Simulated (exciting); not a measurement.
Consider WOF4, space group I4.

```xyz
6
Lattice="-3.2631 3.2631 1.9725 3.2631 -3.2631 1.9725 3.2631 3.2631 -1.9725" Properties=species:S:1:pos:R:3 pbc="T T T"
W     0.0000    0.0000    3.9395
F     0.5530    4.7770    0.2988
F     1.7493    0.5530    0.2988
F     1.5138    2.7101    2.2714
F     2.7101   -1.5138    2.2714
O     0.0000    0.0000    2.2066
```

Absorber: atom 2, with 1 W at 1.86 Å (terminal, site symmetry 1). Method: exciting, all-electron LAPW+lo, LDA, exchange and screened direct term (singlet BSE), 3×3×3 shifted k points, 35 conduction bands, |G+q| up to 3 bohr⁻¹, full RPA screening with nempty = 62, Lorentzian half width 0.45 eV.

Q: Predict the F K near-edge structure at this level.

Bound core exciton? Yes on this mesh: the first bright state (over 5 % of the brightest) lies at -3.93 eV from the Kohn–Sham onset. Maxima (height): -3.4 eV (1.00), 0.2 eV (1.00), 6.7 eV (0.59), 8.1 eV (0.57) and 19.7 eV (0.30).

Energy from the Kohn–Sham onset, core level to the lowest empty state found on the meshes used; Im ε in relative units:

```
E (eV)  Im ε
  -8.0  0.02
  -7.5  0.03
  -7.0  0.03
  -6.5  0.04
  -6.0  0.06
  -5.5  0.09
  -5.0  0.16
  -4.5  0.37
  -4.0  0.89
  -3.5  0.98
  -3.0  0.68
  -2.5  0.28
  -2.0  0.17
  -1.5  0.15
  -1.0  0.19
  -0.5  0.32
   0.0  0.78
   0.5  0.79
   1.0  0.42
   1.5  0.25
   2.0  0.15
   2.5  0.13
   3.0  0.16
   3.5  0.23
   4.0  0.25
   4.5  0.27
   5.0  0.28
   5.5  0.35
   6.0  0.48
   6.5  0.57
   7.0  0.55
   7.5  0.54
   8.0  0.57
   8.5  0.54
   9.0  0.52
   9.5  0.47
  10.0  0.43
  10.5  0.38
  11.0  0.35
  11.5  0.31
  12.0  0.27
  12.5  0.27
  13.0  0.25
  13.5  0.21
  14.0  0.17
  14.5  0.15
  15.0  0.14
  15.5  0.14
  16.0  0.13
  16.5  0.12
  17.0  0.12
  17.5  0.16
  18.0  0.19
  18.5  0.22
  19.0  0.24
  19.5  0.29
  20.0  0.28
  20.5  0.23
  21.0  0.17
  21.5  0.15
  22.0  0.14
  22.5  0.11
  23.0  0.11
  23.5  0.10
  24.0  0.10
  24.5  0.10
  25.0  0.12
```

A mesh of 27 points doesn't converge binding energies, and fine structure above the first lines is partly noise of the mesh. Exchange and the short-range direct term aren't converged in the kernel cutoff. The zero comes from the unshifted 4×4×3 ground-state mesh; it is exact only where the band minimum lies on that mesh. The Kohn–Sham onset, 652 eV, is no photon energy: the scale needs a rigid shift. No quasiparticle correction widens the gap or stretches the bands. Vibrations and energy-dependent lifetimes are left out. The structure is a Materials Project entry, computed there, and may be a hypothetical form.

Wall times of the underlying runs (exciting, LDA, LAPW, WOF4, 6 atoms), all on 4 MPI ranks of Arm Neoverse V2, shared host:

| run | k-mesh | empty bands | wall time |
| --- | --- | --- | --- |
| SCF | 4×4×3 | – | 10 min |
| core-level BSE | 3×3×3 | 35 | 21 min |

Each time is that of one step. Some steps read the files of earlier runs, which need not all be listed here.

[Banner, clock and machine lines of the logs are left out without a mark of their own.]

[Logs are printed without paths, hosts, clocks, repeated set-up lines and the standing remarks that a program may print on its own settings, such as how far it seeks lower states.]

[Hosts, paths, dates, database ids (printed as entryN), source tags and the programs' standing remarks are cut or masked in the printed files.]
